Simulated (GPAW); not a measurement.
# Cost against accuracy in the optics of CuNiAu

How far do the settings move the optical read-outs of CuNiAu?

Main program and level: GPAW 26.7.0; DFT, RPBE, plane-wave PAW (GPAW data sets), scalar-relativistic, RPA, optical limit.

### 1. Starting point

Symmetry: P3m1, No. 156, trigonal system. The conventional cell has a = 2.746 Å, b = 2.746 Å, c = 6.341 Å, α = 90.00°, β = 90.00°, γ = 120.00°. Au has 3 Ni at 2.71 Å and 3 Cu at 2.74 Å and 6 Au at 2.75 Å nearest. Nearest to Cu lie 3 Ni at 2.48 Å and 3 Au at 2.74 Å and 6 Cu at 2.75 Å. Nearest to Ni lie 3 Cu at 2.48 Å and 3 Au at 2.71 Å and 6 Ni at 2.75 Å. Farther neighbours are not listed.

### 2. Ground state

The self-consistent density comes first; it also tells whether there is a gap, which decides the occupations and the need for a Drude term.

This step: DFT, RPBE, plane-wave PAW (GPAW data sets), scalar-relativistic, ground state (GPAW 26.7.0).

Contents of gs.py:

```python
from ase import Atoms
from ase.dft.bandgap import bandgap
from gpaw import GPAW, PW, FermiDirac

atoms = Atoms(['Au', 'Cu', 'Ni'],
              cell=[[2.74582291, 0.00000000, 0.00000000],
                    [-1.37291146, 2.37795239, 0.00000000],
                    [0.00000000, 0.00000000, 6.34097912]],
              scaled_positions=[[0.33333333, 0.66666667, 0.99785600],
                                [0.00000000, 0.00000000, 0.35092300],
                                [0.66666667, 0.33333333, 0.65122100]],
              pbc=[True, True, True])
atoms.set_initial_magnetic_moments([0.0, 0.6, 1.0])
atoms.calc = GPAW(mode=PW(400), xc='RPBE', kpts={'size': (9, 9, 4), 'gamma': True},
                  occupations=FermiDirac(0.05), maxiter=150, txt='gs.txt')
print('energy (eV)', atoms.get_potential_energy())
print('Fermi level (eV)', atoms.calc.get_fermi_level())
print('valence electrons', atoms.calc.get_number_of_electrons())
print('gap (eV)', bandgap(atoms.calc, output=None)[0])
print('direct gap (eV)', bandgap(atoms.calc, direct=True, output=None)[0])
print('moments', atoms.get_magnetic_moments().round(3).tolist())
atoms.calc.write('gs.gpw')
```

Started as:

```console
$ OMP_NUM_THREADS=1 python gs.py
```

Numbers of over 12 decimals in the logs are rounded to 6 here.

The program printed:

```text
__  _  _
 | _ |_)|_||  |
 |__||  | ||/\| - 26.7.0

Versions:
  Python: 3.12.14
  ASE:    3.29.0
  Numpy:  2.5.5
  Scipy:  1.18.1
  Libxc:  7.0.0

Input parameters:
  mode=PW(ecut=400.0),
  kpts=MonkhorstPack(size=(9, 9, 4), gamma=True),
  maxiter=150,
  occupations=Occupations(name='fermi-dirac', width=0.05, fixmagmom=False),
  xc=XC(name='RPBE')

Diagonalizing LCAO Hamiltonian
Converting LCAO to pw mode

        Au

[...]
|         14 |         6.580 |     1.000 |         6.614 |     1.000 |
[...]
|         26 |        28.524 |     0.000 |        28.546 |     0.000 |
|         27 |        28.524 |     0.000 |        28.546 |     0.000 |

No gap
No difference between direct/indirect transitions

--- standard output ---
energy (eV) -11.961235
Fermi level (eV) 8.516010
valence electrons 38.0
gap (eV) 0.0
direct gap (eV) 0.0
moments [-0.001, -0.0, 0.299]
[key lines of the parts left out:]
Converged in 17 steps
Free energy:     -11.969205
dipole moment: (-4.455280, -4.289546, 21.485486)  # |e|*Ang
```

Wall time 2 min (1 thread of Arm Neoverse V2, shared host); peak memory 0.23 GiB.

This step gave:

```
energy       : -11.96 eV
Fermi energy : 8.516 eV
electrons    : 38
site moments : -0.001, 0, 0.299 μB
```

There are states at the Fermi level within the smearing, so the occupations stay smeared and the carriers get a Drude term.

### 3. Bands for the response

At the fixed density, many empty bands are solved on the mesh of the response, since the spectrum sums over them.

This step: DFT, RPBE, plane-wave PAW (GPAW data sets), scalar-relativistic, bands at fixed density (GPAW 26.7.0).

Contents of nscf.py:

```python
from ase.dft.bandgap import bandgap
from gpaw import GPAW, FermiDirac

calc = GPAW('gs.gpw').fixed_density(kpts={'size': (17, 17, 7), 'gamma': True}, nbands=38, convergence={'bands': 32},
                                    occupations=FermiDirac(0.05), txt='nscf.txt')
print('gap (eV)', bandgap(calc, output=None)[0])
print('direct gap (eV)', bandgap(calc, direct=True, output=None)[0])
calc.write('full.gpw', mode='all')
```

Started as:

```console
$ OMP_NUM_THREADS=1 python nscf.py
```

The program printed:

```text
Diagonalizing LCAO Hamiltonian
Converting LCAO to pw mode
convergence criteria:
- Maximum integral of absolute [eigenst]ate change: 4e-08 eV^2 / valence electron
maximum number of iterations: 150

SCF iterations
|iter     |      energy | eigst |  dens |  magmom |
|iter:   1||             | +2.06 |       |  +0.2682|
|iter:   2||             | +0.56 |       |  +0.2682|
|iter:   3||             | -0.44 |       |  +0.2682|
[...]
|iter:   8||             | -6.04 |       |  +0.2682|
|iter:   9||             | -7.13 |       |  +0.2682|
|iter:  10||             | -7.67c|       |  +0.2682|
SCF steps: 10
  __  _  _
 | _ |_)|_||  |
 |__||  | ||/\| - 26.7.0

Versions:
  Python: 3.12.14
  ASE:    3.29.0
  Numpy:  2.5.5
  Scipy:  1.18.1
  Libxc:  7.0.0

Input parameters:
  mode=PW(ecut=400.0),
  convergence={'bands': 32},
  gpts=array([14, 14, 30]),
  kpts=MonkhorstPack(size=(17, 17, 7), gamma=True),
  maxiter=150,
  nbands=38,
  occupations=Occupations(name='fermi-dirac', width=0.05, fixmagmom=False),
  parallel={},
  xc=XC(name='RPBE')

--- standard output ---
gap (eV) 0.0
direct gap (eV) 0.0
```

Wall time 7.6 min (1 thread); peak memory 0.81 GiB.

### 4. Dielectric function, RPA

Local fields let the induced charge screen the field inside the cell, which as a rule lowers ε, most along directions where the density is uneven.

This step: DFT, RPBE, plane-wave PAW (GPAW data sets), scalar-relativistic, RPA, optical limit (GPAW 26.7.0).

Contents of df.py:

```python
from gpaw.response.df import DielectricFunction

df = DielectricFunction('full.gpw', frequencies={'type': 'nonlinear', 'domega0': 0.03, 'omega2': 8},
                        ecut=30,
                        eta=0.15,
                        nbands=32,
                        rate=0.03,
                        txt='df.txt')
for direction in ['x', 'z']:
    df.get_dielectric_function(xc='RPA', direction=direction, filename=f'df_{direction}.csv')
```

Started as:

```console
$ OMP_NUM_THREADS=1 python df.py
```

The program printed:

```text
Using integrator: PointIntegrator
NonLinearFrequencyDescriptor(from 0.000 to 87.150 eV, 528 points)
Nonperiodic BCs:  [False False False]
Using integrator: PointIntegrator
NonLinearFrequencyDescriptor(from 0.000 to 87.150 eV, 528 points)
Nonperiodic BCs:  [False False False]
Using integrator: PointIntegrator

Calculating chi0 body with:
    Ground state adapter containing:
    Number of spins: 2
    Number of kpoints: 2023
    Number of irreducible kpoints: 540
    Number of completely occupied states: 15
    Number of partially occupied states: 21

[...]
Integral kind: spectral function wings

Calculating drude chi0 with:
    Number of frequency points:528
    Plasma frequency decay rate: 0.03 eV

    Ground state adapter containing:
    Number of spins: 2
    Number of kpoints: 2023
    Number of irreducible kpoints: 540
    Number of completely occupied states: 15
    Number of partially occupied states: 21

Symmetries of q_c:
    Direct symmetries (Uq -> q): 2
    Indirect symmetries (TUq -> q): 2
In total 4 allowed symmetries.

540 groups of equivalent kpoints. 73.306970% reduction.

Integral kind: intraband
Plasma frequency:
[[5.78-0.j   0.  +0.02j 0.01+0.j  ]
 [0.  +0.02j 5.78-0.j   0.  -0.01j]
 [0.01+0.j   0.  -0.01j 5.06-0.j  ]]
```

Elapsed: 90 s, on 1 thread; peak memory 0.39 GiB.

Sum at mesh points, not converged in k. The Im ε by photon energy; read off at these points:

```tsv
photon energy (eV)	E ∥ x	E ∥ z
0.5	55.4	71.8
1.0	38.1	29.8
1.5	25.3	17.4
2.0	15.4	14.3
2.5	12.3	11.3
3.0	9.06	8.67
3.5	7.19	8.23
4.0	7.03	7.18
4.5	5.90	5.53
5.0	5.56	5.03
5.5	4.97	4.48
6.0	4.34	4.19
6.5	3.83	3.80
7.0	3.33	3.36
7.5	3.15	2.84
8.0	2.63	2.52
8.5	2.64	2.41
9.0	2.36	2.19
9.5	2.22	2.06
10.0	1.97	2.12
10.5	1.90	2.06
11.0	1.83	1.94
11.5	1.66	1.88
12.0	1.59	1.82
12.5	1.66	1.68
13.0	1.63	1.53
13.5	1.56	1.48
14.0	1.49	1.45
14.5	1.36	1.31
15.0	1.29	1.24
15.5	1.14	1.15
16.0	1.09	1.04
16.5	1.07	0.944
17.0	0.955	0.910
17.5	0.946	0.877
18.0	0.888	0.781
18.5	0.866	0.813
19.0	0.831	0.783
19.5	0.767	0.714
20.0	0.782	0.742
```

### 5. Broadening, 0.3 eV

Only the lines' width or shape changes, not the transitions.

Contents of df.py:

```python
from gpaw.response.df import DielectricFunction

df = DielectricFunction('full.gpw', frequencies={'type': 'nonlinear', 'domega0': 0.03, 'omega2': 8},
                        ecut=30,
                        eta=0.3,
                        nbands=32,
                        rate=0.03,
                        txt='df.txt')
for direction in ['x']:
    df.get_dielectric_function(xc='RPA', direction=direction, filename=f'df_{direction}.csv')
```

Started as:

```console
$ OMP_NUM_THREADS=1 python df.py
```

The program printed:

```text
Using integrator: PointIntegrator
NonLinearFrequencyDescriptor(from 0.000 to 87.150 eV, 528 points)
Nonperiodic BCs:  [False False False]
Using integrator: PointIntegrator
NonLinearFrequencyDescriptor(from 0.000 to 87.150 eV, 528 points)
Nonperiodic BCs:  [False False False]
Using integrator: PointIntegrator

Calculating chi0 body with:
    Ground state adapter containing:
    Number of spins: 2
    Number of kpoints: 2023
    Number of irreducible kpoints: 540
    Number of completely occupied states: 15
    Number of partially occupied states: 21

[...]
Integral kind: spectral function wings

Calculating drude chi0 with:
    Number of frequency points:528
    Plasma frequency decay rate: 0.03 eV

    Ground state adapter containing:
    Number of spins: 2
    Number of kpoints: 2023
    Number of irreducible kpoints: 540
    Number of completely occupied states: 15
    Number of partially occupied states: 21

Symmetries of q_c:
    Direct symmetries (Uq -> q): 2
    Indirect symmetries (TUq -> q): 2
In total 4 allowed symmetries.

540 groups of equivalent kpoints. 73.306970% reduction.

Integral kind: intraband
Plasma frequency:
[[5.78-0.j   0.  +0.02j 0.01+0.j  ]
 [0.  +0.02j 5.78-0.j   0.  -0.01j]
 [0.01+0.j   0.  -0.01j 5.06-0.j  ]]
```

Run time: 89 s. Hardware: 1 thread; peak memory 0.39 GiB.

The runs together. Table of Im ε by photon energy; read off at these points:

```tsv
photon energy (eV)	base run	broadening, 0.3 eV
1	38.1	32.9
2	15.4	15.5
3	9.06	9.19
4	7.03	6.87
5	5.56	5.45
6	4.34	4.38
7	3.33	3.42
8	2.63	2.72
9	2.36	2.40
10	1.97	2.02
11	1.83	1.83
12	1.59	1.63
13	1.63	1.61
14	1.49	1.47
15	1.29	1.28
16	1.09	1.10
17	0.955	0.979
18	0.888	0.896
19	0.831	0.828
20	0.782	0.787
```

### 6. One more variant

In this try the input is made faulty on purpose, to show what that does.

Edit df.py of step 5 so:

```diff
@@ -4,4 +4,4 @@
                         ecut=30,
-                        eta=0.3,
-                        nbands=32,
+                        eta=0.15,
+                        nbands=20,
                         rate=0.03,
```

Started as:

```console
$ OMP_NUM_THREADS=1 python df.py
```

The program printed:

```text
Using integrator: PointIntegrator
NonLinearFrequencyDescriptor(from 0.000 to 67.765 eV, 502 points)
Nonperiodic BCs:  [False False False]
Using integrator: PointIntegrator
NonLinearFrequencyDescriptor(from 0.000 to 67.765 eV, 502 points)
Nonperiodic BCs:  [False False False]
Using integrator: PointIntegrator

Calculating chi0 body with:
    Ground state adapter containing:
    Number of spins: 2
    Number of kpoints: 2023
    Number of irreducible kpoints: 540
    Number of completely occupied states: 15
    Number of partially occupied states: 21

    Linear response parametrization:
    q_c: [0.0, 0.0, 0.0]
    Number of frequency points: 502
    Planewave cutoff: 30.0
    Number of bands: 20
    Number of planewaves: 11
    Broadening (eta): 0.15

Integrating chi0 body.

Symmetries of q_c:
    Direct symmetries (Uq -> q): 2
    Indirect symmetries (TUq -> q): 2
In total 4 allowed symmetries.

540 groups of equivalent kpoints. 73.306970% reduction.

Integral kind: spectral function

Calculating chi0 optical extensions with:
    Ground state adapter containing:
    Number of spins: 2
    Number of kpoints: 2023
    Number of irreducible kpoints: 540
    Number of completely occupied states: 15
    Number of partially occupied states: 21

    Linear response parametrization:
    Number of frequency points: 502
    Planewave cutoff: 30.0
    Number of bands: 20
    Number of planewaves: 11
    Broadening (eta): 0.15
Integrating chi0 head and wings.

Symmetries of q_c:
    Direct symmetries (Uq -> q): 2
    Indirect symmetries (TUq -> q): 2
In total 4 allowed symmetries.

540 groups of equivalent kpoints. 73.306970% reduction.

Integral kind: spectral function wings

Calculating drude chi0 with:
    Number of frequency points:502
    Plasma frequency decay rate: 0.03 eV

    Ground state adapter containing:
    Number of spins: 2
    Number of kpoints: 2023
    Number of irreducible kpoints: 540
    Number of completely occupied states: 15
    Number of partially occupied states: 21

Symmetries of q_c:
    Direct symmetries (Uq -> q): 2
    Indirect symmetries (TUq -> q): 2
In total 4 allowed symmetries.

540 groups of equivalent kpoints. 73.306970% reduction.

Integral kind: intraband
Plasma frequency:
[[5.78-0.j   0.  +0.02j 0.01+0.j  ]
 [0.  +0.02j 5.78-0.j   0.  -0.01j]
 [0.01+0.j   0.  -0.01j 5.06-0.j  ]]
```

Elapsed: 43 s, on 1 thread; peak memory 0.39 GiB.

The run finished. A setting was moved off its sound value on purpose, so it serves as a test and not as the result.

The fault put into the input: too few bands in the response.

The base run's input doesn't have this fault.

The runs together. The Im ε by photon energy; read off at these points:

```tsv
photon energy (eV)	sound run	this run
0.5	55.4	50.7
1.0	38.1	33.9
1.5	25.3	22.2
2.0	15.4	12.8
2.5	12.3	9.14
3.0	9.06	6.38
3.5	7.19	3.95
4.0	7.03	3.72
4.5	5.90	2.57
5.0	5.56	2.37
5.5	4.97	1.98
6.0	4.34	1.48
6.5	3.83	1.15
7.0	3.33	0.690
7.5	3.15	0.811
8.0	2.63	0.447
8.5	2.64	0.249
9.0	2.36	0.150
9.5	2.22	0.0825
10.0	1.97	0.0446
10.5	1.90	0.0334
11.0	1.83	0.0271
11.5	1.66	0.0226
12.0	1.59	0.0191
12.5	1.66	0.0165
13.0	1.63	0.0143
13.5	1.56	0.0125
14.0	1.49	0.0111
14.5	1.36	0.00983
15.0	1.29	0.00877
15.5	1.14	0.00787
16.0	1.09	0.00709
16.5	1.07	0.00642
17.0	0.955	0.00583
17.5	0.946	0.00531
18.0	0.888	0.00485
18.5	0.866	0.00445
19.0	0.831	0.00409
19.5	0.767	0.00376
20.0	0.782	0.00348
```

### 7. Carrier damping, 0.01 eV

The carriers' scattering rate is a typed number in the Drude term.

Edit df.py of step 6 so:

```diff
@@ -5,4 +5,4 @@
                         eta=0.15,
-                        nbands=20,
-                        rate=0.03,
+                        nbands=32,
+                        rate=0.01,
                         txt='df.txt')
```

Started as:

```console
$ OMP_NUM_THREADS=1 python df.py
```

The program printed:

```text
Using integrator: PointIntegrator
NonLinearFrequencyDescriptor(from 0.000 to 87.150 eV, 528 points)
Nonperiodic BCs:  [False False False]
Using integrator: PointIntegrator
NonLinearFrequencyDescriptor(from 0.000 to 87.150 eV, 528 points)
Nonperiodic BCs:  [False False False]
Using integrator: PointIntegrator

Calculating chi0 body with:
    Ground state adapter containing:
    Number of spins: 2
    Number of kpoints: 2023
    Number of irreducible kpoints: 540
    Number of completely occupied states: 15
    Number of partially occupied states: 21

[...]
Integral kind: spectral function wings

Calculating drude chi0 with:
    Number of frequency points:528
    Plasma frequency decay rate: 0.01 eV

    Ground state adapter containing:
    Number of spins: 2
    Number of kpoints: 2023
    Number of irreducible kpoints: 540
    Number of completely occupied states: 15
    Number of partially occupied states: 21

Symmetries of q_c:
    Direct symmetries (Uq -> q): 2
    Indirect symmetries (TUq -> q): 2
In total 4 allowed symmetries.

540 groups of equivalent kpoints. 73.306970% reduction.

Integral kind: intraband
Plasma frequency:
[[5.78-0.j   0.  +0.02j 0.01+0.j  ]
 [0.  +0.02j 5.78-0.j   0.  -0.01j]
 [0.01+0.j   0.  -0.01j 5.06-0.j  ]]
```

Elapsed: 90 s, on 1 thread; peak memory 0.39 GiB.

The runs together. Im ε against photon energy; read off at these points:

```tsv
photon energy (eV)	base run	carrier damping, 0.01 eV
0.5	55.4	44.8
1.0	38.1	36.7
1.5	25.3	24.9
2.0	15.4	15.2
2.5	12.3	12.2
3.0	9.06	9.01
3.5	7.19	7.16
4.0	7.03	7.01
4.5	5.90	5.89
5.0	5.56	5.55
5.5	4.97	4.96
6.0	4.34	4.33
6.5	3.83	3.83
7.0	3.33	3.33
7.5	3.15	3.15
8.0	2.63	2.62
8.5	2.64	2.63
9.0	2.36	2.36
9.5	2.22	2.22
10.0	1.97	1.97
10.5	1.90	1.90
11.0	1.83	1.83
11.5	1.66	1.66
12.0	1.59	1.59
12.5	1.66	1.66
13.0	1.63	1.63
13.5	1.56	1.55
14.0	1.49	1.49
14.5	1.36	1.36
15.0	1.29	1.29
15.5	1.14	1.14
16.0	1.09	1.09
16.5	1.07	1.07
17.0	0.955	0.955
17.5	0.946	0.946
18.0	0.888	0.888
18.5	0.866	0.865
19.0	0.831	0.831
19.5	0.767	0.766
20.0	0.782	0.782
```

### 8. Outcome

The carriers' damping of 0.03 eV is typed, not computed; it shapes the response at the lowest energies. Spin-orbit coupling is left out although heavy atoms are present. The magnetic state comes from one start and need not be the lowest. The curves end at 20 eV, about where the summed bands run out. In this version of GPAW the matrix elements of the optical limit are incomplete, which can lower ε − 1 by up to a tenth where first-row anions or d states rule, and shift it by more in d metals. GPAW's carrier term has the form −ωp²/(ω + i·rate)², which damps like twice the rate and fails at low energy, so the curves leave the lowest energies out. In the base run the sum runs over mesh points 0.16 Å⁻¹ apart with no interpolation, so peaks are partly noise of the mesh, and the Drude plasma energy, a sum over the Fermi surface, isn't converged.

[Machine, clock and banner lines and Python warnings are left out of the logs.]

[Logs are printed without paths, hosts, clocks, repeated set-up lines and the standing remarks that a program may print on its own settings, such as how far it seeks lower states.]

[Hosts, paths, dates, database ids (printed as entryN), source tags and the programs' standing remarks are cut or masked in the printed files.]
